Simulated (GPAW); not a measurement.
## A GW run on CuBiSeO (P4/nmm) in GPAW, with inputs changed

A base run on CuBiSeO (P4/nmm), then changed inputs.

Main program and level: GPAW 26.7.0; LDA and many-body steps on it, plane waves.

### 1. The starting structure

The structure is tetragonal, space group P4/nmm (No. 129). The conventional cell has a = 3.950 Å, b = 3.950 Å, c = 9.068 Å, α = 90.00°, β = 90.00°, γ = 90.00°. Cu has 4 Se at 2.52 Å and 4 Cu at 2.79 Å nearest. Nearest to Bi lie 4 O at 2.35 Å and 4 Se at 3.27 Å. Nearest to Se lie 4 Cu at 2.52 Å and 4 Bi at 3.27 Å. Nearest to O lie 4 Bi at 2.35 Å. Farther neighbours and most contacts between anions are not listed.

As a file:

```xyz
8
Lattice="3.9497 0.0000 0.0000 0.0000 3.9497 0.0000 0.0000 0.0000 9.0675" Properties=species:S:1:pos:R:3 pbc="T T T"
Cu    0.0000    0.0000    4.5338
Cu    1.9749    1.9749    4.5338
Bi    0.0000    1.9749    7.7997
Bi    1.9749    0.0000    1.2678
Se    1.9749    0.0000    6.1008
Se    0.0000    1.9749    2.9667
O     1.9749    1.9749    0.0000
O     0.0000    0.0000    0.0000
```

The cell and positions are those that the Materials Project relaxed with its own functionals (PBE, PBE+U or r2SCAN), kept fixed. Spin-orbit coupling is left out unless a step names it.

### 2. Base

This step: GPAW 26.7.0; G0W0 on LDA, plane waves, PAW.

Now the one-shot GW correction: screening in the RPA, then the self-energy of the levels asked for.

run.py

```python
import json
import numpy as np
from gpaw.mpi import world
from gpaw.response.g0w0 import G0W0

gw = G0W0('full.gpw',
    filename='gw',
    kpts=[0, 1, 3],
    bands=(36, 40),
    ecut=60,
    nbands=149,
    integrate_gamma='WS',
    ppa=True)
gw.calculate()
res = {mode: {k: v for k, v in r.items() if k != 'sigma_eskwn'}
       for mode, r in gw.all_results.items()}

if world.rank == 0:
    with open('result.json', 'w') as f:
        json.dump(res, f, default=lambda x: x.tolist())
```

On the command line:

```
mpirun -n 4 gpaw python run.py
```

Numbers of over 12 decimals in the logs are rounded to 6 here.

What it wrote:

```text
Using integrator: PointIntegrator
FrequencyGridDescriptor(from 0.000+0.000j to 0.000+27.211j eV, 2 points)
Nonperiodic BCs:  [False False False]
Using integrator: PointIntegrator
FrequencyGridDescriptor(from 0.000+0.000j to 0.000+27.211j eV, 2 points)
Nonperiodic BCs:  [False False False]
  ___  _ _ _
 |   || | | |
 | | || | | |
 |__ ||_____|
 |___|

BZ k-points: Symmetries present (total): 8

  [... matrices ...]
32 k-points: 4 x 4 x 2 Monkhorst-Pack grid + [1/8,1/8,1/4]
12 k-points in the irreducible part of the Brillouin zone
       k-points in crystal coordinates                weights
   0:     0.00000000    0.00000000    0.00000000          1/32
   1:     0.00000000    0.00000000    0.50000000          1/32
   2:     0.25000000    0.00000000    0.00000000          4/32
   3:     0.25000000    0.00000000    0.50000000          4/32
   4:     0.25000000    0.25000000    0.00000000          4/32
   5:     0.25000000    0.25000000    0.50000000          4/32
   6:     0.50000000    0.00000000    0.00000000          2/32
   7:     0.50000000    0.00000000    0.50000000          2/32
   8:     0.50000000    0.25000000    0.00000000          4/32
   9:     0.50000000    0.25000000    0.50000000          4/32
          ...
  11:     0.50000000    0.50000000    0.50000000          1/32

Distributing spins, k-points and bands (1 x 3 x 4) over 4 processes
Number of blocks: 1

Quasi particle states:
k-points (IBZ indices): [0, 1, 3]
Band range: (36, 40)
  [... matrices ...]
Computational parameters:
Plane wave cut-off: 60 eV
Number of bands: 149
Coulomb cutoff: None
Broadening: 0.1 eV

fxc modes: GW
Kernel: RPA
Using Godby-Needs plasmon-pole approximation:
  Fitting energy: i*E0, E0 = 1.000 Hartree
Summing all q:

Calculating screened Coulomb potential
No Coulomb truncation
FrequencyGridDescriptor(from 0.000+0.000j to 0.000+27.211j eV, 2 points)
Removing empty qpoint cache files...

Calculating chi0 body with:
    Ground state adapter containing:
    Number of spins: 1
    Number of kpoints: 32
    Number of irreducible kpoints: 12
    Number of completely occupied states: 38
    Number of partially occupied states: 38
    Occupied states memory: 18.03515625 M / cpu

    Linear response parametrization:
    q_c: [0.0, 0.0, 0.0]
    Number of frequency points: 2
    Planewave cutoff: 60.0
    Number of bands: 149
    Number of planewaves: 159
    Broadening (eta): 1e-06
    comm.size: 4
    kncomm.size: 4
    blockcomm.size: 1

    Memory estimate of potentially large arrays:
        chi0_wGG: 0.771515 M / cpu
Integrating chi0 body.

Symmetries of q_c:
    Direct symmetries (Uq -> q): 8
    Indirect symmetries (TUq -> q): 8
In total 16 allowed symmetries.

  [... matrices ...]
12 groups of equivalent kpoints. 62.5% reduction.

Integral kind: response function
Integrating chi0 head and wings.

Symmetries of q_c:
    Direct symmetries (Uq -> q): 8
    Indirect symmetries (TUq -> q): 8
In total 16 allowed symmetries.

  [... matrices ...]
12 groups of equivalent kpoints. 62.5% reduction.

Integral kind: response function wings

Calculating chi0 body with:
    Ground state adapter containing:
    Number of spins: 1
    Number of kpoints: 32
    Number of irreducible kpoints: 12
    Number of completely occupied states: 38
    Number of partially occupied states: 38
    Occupied states memory: 18.03515625 M / cpu

    Linear response parametrization:
[... the further q-points ...]

Results:
f:      Occupation numbers
eps:     KS-eigenvalues [eV]
vxc:     KS vxc [eV]
exx:     Exact exchange [eV]
sigma:   Self-energies [eV]
dsigma:  Self-energy derivatives
Z:       Renormalization factors
qp:      QP-energies [eV]

k-point 0 (0): (0.000, 0.000, 0.000)                GW
band       f     eps     vxc     exx   sigma  dsigma       Z      qp
                                                                   GW
  36   1.000   6.867 -25.246 -29.460   4.252  -0.328   0.753   6.895
  37   1.000   6.867 -25.246 -29.460   4.252  -0.328   0.753   6.895
  38   0.000   7.473 -15.596 -11.773  -2.873  -0.243   0.805   8.237
  39   0.000   8.106 -14.825 -10.802  -2.965  -0.245   0.803   8.957

k-point 1 (1): (0.000, 0.000, 0.500)                GW
band       f     eps     vxc     exx   sigma  dsigma       Z      qp
                                                                   GW
  36   1.000   7.202 -26.128 -30.462   4.371  -0.328   0.753   7.230
  37   1.000   7.202 -26.128 -30.462   4.371  -0.328   0.753   7.230
[...]
k-point 2 (3): (0.250, 0.000, 0.500)                GW
band       f     eps     vxc     exx   sigma  dsigma       Z      qp
                                                                   GW
[...]
37   1.000   7.243 -26.068 -30.397   4.366  -0.327   0.754   7.270
  38   0.000   8.769 -15.525 -11.275  -3.091  -0.257   0.796   9.691
  39   0.000   9.050 -17.641 -13.607  -2.861  -0.265   0.790   9.977
```

Elapsed: 2.1 min, on 4 MPI ranks of Intel Xeon Platinum 8488C (Sapphire Rapids), shared host; peak memory 3.1 GiB; 8.4 min of CPU time.

This step gave:

| Property | Result |
| --- | --- |
| G0W0 gap on the points computed | 0.9533 eV |
| least direct G0W0 gap on the computed points | 0.9930 eV |
| Z at the valence top | 0.7538 |
| Z at the conduction bottom | 0.7920 |
| starting gap on the mesh | 0.1333 eV |
| k of the valence top | 0.25, 0, 0.5 |
| k of the conduction bottom | 0, 0, 0.5 |

The gap on the mesh goes from 0.13 eV to 0.95 eV, a correction of +0.82 eV.

### 3. Low response cutoff

Changes to run.py since step 2:

```diff
@@ -9,4 +9,4 @@
     bands=(36, 40),
-    ecut=60,
-    nbands=149,
+    ecut=20,
+    nbands=229,
     integrate_gamma='WS',
```

On the command line:

```
mpirun -n 4 gpaw python run.py
```

What it wrote:

```text
Using integrator: PointIntegrator
FrequencyGridDescriptor(from 0.000+0.000j to 0.000+27.211j eV, 2 points)
Nonperiodic BCs:  [False False False]
Using integrator: PointIntegrator
FrequencyGridDescriptor(from 0.000+0.000j to 0.000+27.211j eV, 2 points)
Nonperiodic BCs:  [False False False]
  ___  _ _ _
 |   || | | |
 | | || | | |
 |__ ||_____|
 |___|

BZ k-points: Symmetries present (total): 8

  [... matrices ...]
32 k-points: 4 x 4 x 2 Monkhorst-Pack grid + [1/8,1/8,1/4]
12 k-points in the irreducible part of the Brillouin zone
       k-points in crystal coordinates                weights
   0:     0.00000000    0.00000000    0.00000000          1/32
   1:     0.00000000    0.00000000    0.50000000          1/32
   2:     0.25000000    0.00000000    0.00000000          4/32
[...]
9:     0.50000000    0.25000000    0.50000000          4/32
          ...
  11:     0.50000000    0.50000000    0.50000000          1/32

Distributing spins, k-points and bands (1 x 3 x 4) over 4 processes
Number of blocks: 1

Quasi particle states:
k-points (IBZ indices): [0, 1, 3]
Band range: (36, 40)
  [... matrices ...]
Computational parameters:
Plane wave cut-off: 20 eV
Number of bands: 229
Coulomb cutoff: None
Broadening: 0.1 eV

fxc modes: GW
Kernel: RPA
Using Godby-Needs plasmon-pole approximation:
  Fitting energy: i*E0, E0 = 1.000 Hartree
Summing all q:

Calculating screened Coulomb potential
No Coulomb truncation
FrequencyGridDescriptor(from 0.000+0.000j to 0.000+27.211j eV, 2 points)
Removing empty qpoint cache files...

Calculating chi0 body with:
    Ground state adapter containing:
    Number of spins: 1
    Number of kpoints: 32
    Number of irreducible kpoints: 12
    Number of completely occupied states: 38
    Number of partially occupied states: 38
[...]
chi0_wGG: 0.029327 M / cpu
Integrating chi0 body.

Symmetries of q_c:
    Direct symmetries (Uq -> q): 8
    Indirect symmetries (TUq -> q): 8
In total 16 allowed symmetries.

  [... matrices ...]
12 groups of equivalent kpoints. 62.5% reduction.

Integral kind: response function
Integrating chi0 head and wings.

Symmetries of q_c:
    Direct symmetries (Uq -> q): 8
    Indirect symmetries (TUq -> q): 8
In total 16 allowed symmetries.

  [... matrices ...]
12 groups of equivalent kpoints. 62.5% reduction.

Integral kind: response function wings

Calculating chi0 body with:
    Ground state adapter containing:
    Number of spins: 1
    Number of kpoints: 32
    Number of irreducible kpoints: 12
    Number of completely occupied states: 38
    Number of partially occupied states: 38
    Occupied states memory: 18.03515625 M / cpu

    Linear response parametrization:
[... the further q-points ...]

Results:
f:      Occupation numbers
eps:     KS-eigenvalues [eV]
vxc:     KS vxc [eV]
exx:     Exact exchange [eV]
sigma:   Self-energies [eV]
dsigma:  Self-energy derivatives
Z:       Renormalization factors
qp:      QP-energies [eV]

k-point 0 (0): (0.000, 0.000, 0.000)                GW
band       f     eps     vxc     exx   sigma  dsigma       Z      qp
                                                                   GW
  36   1.000   6.867 -25.246 -29.460   3.324  -0.274   0.785   6.168
  37   1.000   6.867 -25.246 -29.460   3.324  -0.274   0.785   6.168
  38   0.000   7.473 -15.596 -11.773  -2.996  -0.225   0.817   8.148
[...]
k-point 1 (1): (0.000, 0.000, 0.500)                GW
band       f     eps     vxc     exx   sigma  dsigma       Z      qp
                                                                   GW
[...]
k-point 2 (3): (0.250, 0.000, 0.500)                GW
band       f     eps     vxc     exx   sigma  dsigma       Z      qp
                                                                   GW
[...]
38   0.000   8.769 -15.525 -11.275  -3.214  -0.234   0.810   9.608
  39   0.000   9.050 -17.641 -13.607  -3.132  -0.238   0.808   9.780
```

Wall time 2.9 min (4 MPI ranks); peak memory 3.1 GiB; 11 min of CPU time.

Numbers from this step:

* G0W0 gap on the points computed: 1.356 eV
* least direct G0W0 gap on the computed points: 1.414 eV
* Z at the valence top: 0.7864
* Z at the conduction bottom: 0.8102
* starting gap on the mesh: 0.1333 eV
* k of the valence top: 0.25, 0, 0.5
* k of the conduction bottom: 0, 0, 0.5

### 4. More bands than the file holds

Changes to run.py since step 3:

```diff
@@ -9,4 +9,4 @@
     bands=(36, 40),
-    ecut=20,
-    nbands=229,
+    ecut=80,
+    nbands=2754,
     integrate_gamma='WS',
```

On the command line:

```
mpirun -n 4 gpaw python run.py
```

What it wrote:

```text
Using integrator: PointIntegrator
FrequencyGridDescriptor(from 0.000+0.000j to 0.000+27.211j eV, 2 points)
Nonperiodic BCs:  [False False False]
Using integrator: PointIntegrator
FrequencyGridDescriptor(from 0.000+0.000j to 0.000+27.211j eV, 2 points)
Nonperiodic BCs:  [False False False]
  ___  _ _ _
 |   || | | |
 | | || | | |
 |__ ||_____|
 |___|

BZ k-points: Symmetries present (total): 8

  [... matrices ...]
32 k-points: 4 x 4 x 2 Monkhorst-Pack grid + [1/8,1/8,1/4]
12 k-points in the irreducible part of the Brillouin zone
       k-points in crystal coordinates                weights
   0:     0.00000000    0.00000000    0.00000000          1/32
   1:     0.00000000    0.00000000    0.50000000          1/32
   2:     0.25000000    0.00000000    0.00000000          4/32
[...]
9:     0.50000000    0.25000000    0.50000000          4/32
          ...
  11:     0.50000000    0.50000000    0.50000000          1/32

Distributing spins, k-points and bands (1 x 3 x 4) over 4 processes
Number of blocks: 1

Quasi particle states:
k-points (IBZ indices): [0, 1, 3]
Band range: (36, 40)
  [... matrices ...]
Computational parameters:
Plane wave cut-off: 80 eV
Number of bands: 2754
Coulomb cutoff: None
Broadening: 0.1 eV

fxc modes: GW
Kernel: RPA
Using Godby-Needs plasmon-pole approximation:
  Fitting energy: i*E0, E0 = 1.000 Hartree
Summing all q:

Calculating screened Coulomb potential
No Coulomb truncation
FrequencyGridDescriptor(from 0.000+0.000j to 0.000+27.211j eV, 2 points)
Removing empty qpoint cache files...

Calculating chi0 body with:
    Ground state adapter containing:
    Number of spins: 1
    Number of kpoints: 32
    Number of irreducible kpoints: 12
    Number of completely occupied states: 38
    Number of partially occupied states: 38
    Occupied states memory: 18.03515625 M / cpu

    Linear response parametrization:
    q_c: [0.0, 0.0, 0.0]
    Number of frequency points: 2
    Planewave cutoff: 80.0
    Number of bands: 2754
    Number of planewaves: 229
    Broadening (eta): 1e-06
    comm.size: 4
    kncomm.size: 4
    blockcomm.size: 1

    Memory estimate of potentially large arrays:
        chi0_wGG: 1.600372 M / cpu
Integrating chi0 body.

Symmetries of q_c:
    Direct symmetries (Uq -> q): 8
    Indirect symmetries (TUq -> q): 8
In total 16 allowed symmetries.

  [... matrices ...]
12 groups of equivalent kpoints. 62.5% reduction.

Integral kind: response function

--- the script ended with ---
AssertionError: Increase GS-nbands or decrease chi0-nbands!
```

The job ended after 14 s (4 MPI ranks; peak memory 1.6 GiB).

The run stopped with an error after 14 s.

The program's words: AssertionError: Increase GS-nbands or decrease chi0-nbands!

The fault put into this input: more bands than the file holds.

### 5. Side by side

Times are wall times on 4 MPI ranks of Intel Xeon Platinum 8488C (Sapphire Rapids), shared host, good to a factor of about two.

```tsv
run	mesh	bands	screening cutoff (eV)	DFT gap (eV)	gap on the mesh (eV)	direct (eV)	time
base	4×4×2	149	60	0.133	0.953	0.993	2.1 min
low response cutoff	4×4×2	229	20	0.133	1.356	1.414	2.9 min
```

### 6. Results

| Property | Result |
| --- | --- |
| base | 0.953 eV |
| low response cutoff | 1.356 eV |
| known limits | not at the basis limit; model gap, bands may invert with spin-orbit coupling; d shell near the gap, gap tends to lie low; no spin-orbit coupling; coarse k mesh |

Low response cutoff: +0.403 eV against base (keys changed: ecut_chi and nbands; the shift is their joint effect). Bands and cutoff are finite, so the gap is not at the basis limit. The miss can reach some tenths of an eV and take either sign; the mesh is an error of its own. These stock PAW sets were not made for GW; the filled d or f shell of Se lies in the frozen core, which bears on start and correction. In the G0W0 runs levels were corrected at 3 k points alone, so a gap called «on the mesh» is the least over those, and an edge elsewhere would be missed. The 4×4×2 mesh is coarse for this cell, which bears on the long-range parts of exchange and screening. Where an edge is built on 6p states of lead, bismuth or thallium, scalar-relativistic gaps usually stand too wide, by a few tenths to over one eV. With atoms this heavy and so narrow a gap, spin-orbit coupling can invert the bands. These scalar-relativistic gaps are then model values, not to be set against experiment, and a spin-orbit change taken from DFT can't simply be added. A d shell, filled or nearly so, lies near the gap. One-shot GW converges very slowly in bands there, not always from below, and on a semilocal start the gap tends to come out low; starts rich in exact exchange can overshoot instead.

[Paths, hosts, dates, memory and timing lines, banners, echoed tables and standing remarks are left out of the program output.]

[Logs are printed without paths, hosts, clocks, repeated set-up lines and the standing remarks that a program may print on its own settings, such as how far it seeks lower states.]

[Runs of the session that timed out or met a known fault of the program may be left out.]

[Hosts, paths, dates, database ids (printed as entryN), source tags and the programs' standing remarks are cut or masked in the printed files.]
